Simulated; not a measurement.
# InAs (F-43m): optical mode 1, singlet against strain, fitted and tested on a withheld row

The database entry behind the starting cell differs from later determinations by our own check (about 0.4 % short), so it need not match the best structure at ambient conditions.

System: InAs (F-43m), 1 As and 1 In in the cell. From the study “InAs (F-43m) under biaxial strain in the (001) plane”.

Method: DFT r2SCAN, scalar-relativistic, plane waves, PAW; PAW set soft_1. Settings shared by all rows: cutoff 500 eV, Gaussian occupations, smearing width 0.01 eV. These are harmonic frequencies at zero temperature: anharmonic shifts, linewidths and thermal expansion are left out. The PAW files were made for PBE; the program adapts parts of them to the functional of the run, but their partial waves stay those of PBE, an approximation that was not tested in this session. Only the zone centre was solved, so an instability at another wavevector cannot show here. The k mesh is shifted off Γ, so the gap on the mesh misses a band edge that lies there. The shift also lowers the symmetry that the program can use, which splits degenerate modes slightly; labels are left out.

Optical modes are counted from below at rest and tracked from member to member by their patterns, and modes that stay within 0.3 cm⁻¹ of each other stand once; labels, where given, are those at rest; the edges not held and the atoms are relaxed in each cell; all runs use 12×12×12 k points and Gaussian smearing of 0.01 eV.

Computed values, one withheld:

```csv
strain (%),"optical mode 1, singlet (cm⁻¹)"
-4,225.21
-3,221.31
-2,?
-1,213.79
0,210.18
1,206.65
2,203.23
3,199.90
4,196.65
```

**Question.** What optical mode 1, singlet should the row at strain = -2 % hold? Fit a suitable law to the other rows.

**Law.** A mode that keeps its pattern shifts smoothly with strain, linearly at first; a cubic holds the slope and its change. In symbols, ω = c0 + c1 x + c2 x² + c3 x³, x in %, with optical mode 1, singlet in cm⁻¹.

**Fit.** Least squares on 8 rows gives c0 = 210.177, c1 = -3.5674, c2 = 0.047206 and c3 = -1.5265e-4.

```csv
strain (%),computed,fit,computed − fit
-4,225.21,225.212,-0.002
-3,221.31,221.308,0.002
-1,213.79,213.792,-0.002
0,210.18,210.177,0.003
1,206.65,206.657,-0.007
2,203.23,203.230,0.000
3,199.90,199.896,0.004
4,196.65,196.653,-0.003
```

At zero strain the mode shifts by -3.57 cm⁻¹, or -1.7 %, for each percent of strain.

**Prediction.** At strain = -2 % the law predicts 217.502 cm⁻¹. The computed value is 217.50 cm⁻¹, within one unit of its last digit of the prediction. The row lies between fitted rows, so this is an interpolation. The miss is of the size of the rounding of the printed values.

Measured cost of this study's runs, whether or not they are used above (r2SCAN, InAs, 2 atoms, cutoff 500 eV), all on 4 threads of Arm Neoverse V2, shared host:

| run | k-mesh | runs | wall time |
| --- | --- | --- | --- |
| cell relaxation | 10×10×10 | 1 | 15 s |
| cell relaxation | 12×12×12 | 9 | 23 s to 2 min each |
| DFPT phonons | 12×12×12 | 9 | 2 to 6.8 min each |

[Logs are printed without paths, hosts, clocks, repeated set-up lines and the standing remarks that a program may print on its own settings, such as how far it seeks lower states.]

[Hosts, paths, dates, database ids (printed as entryN), source tags and the programs' standing remarks are cut or masked in the printed files.]
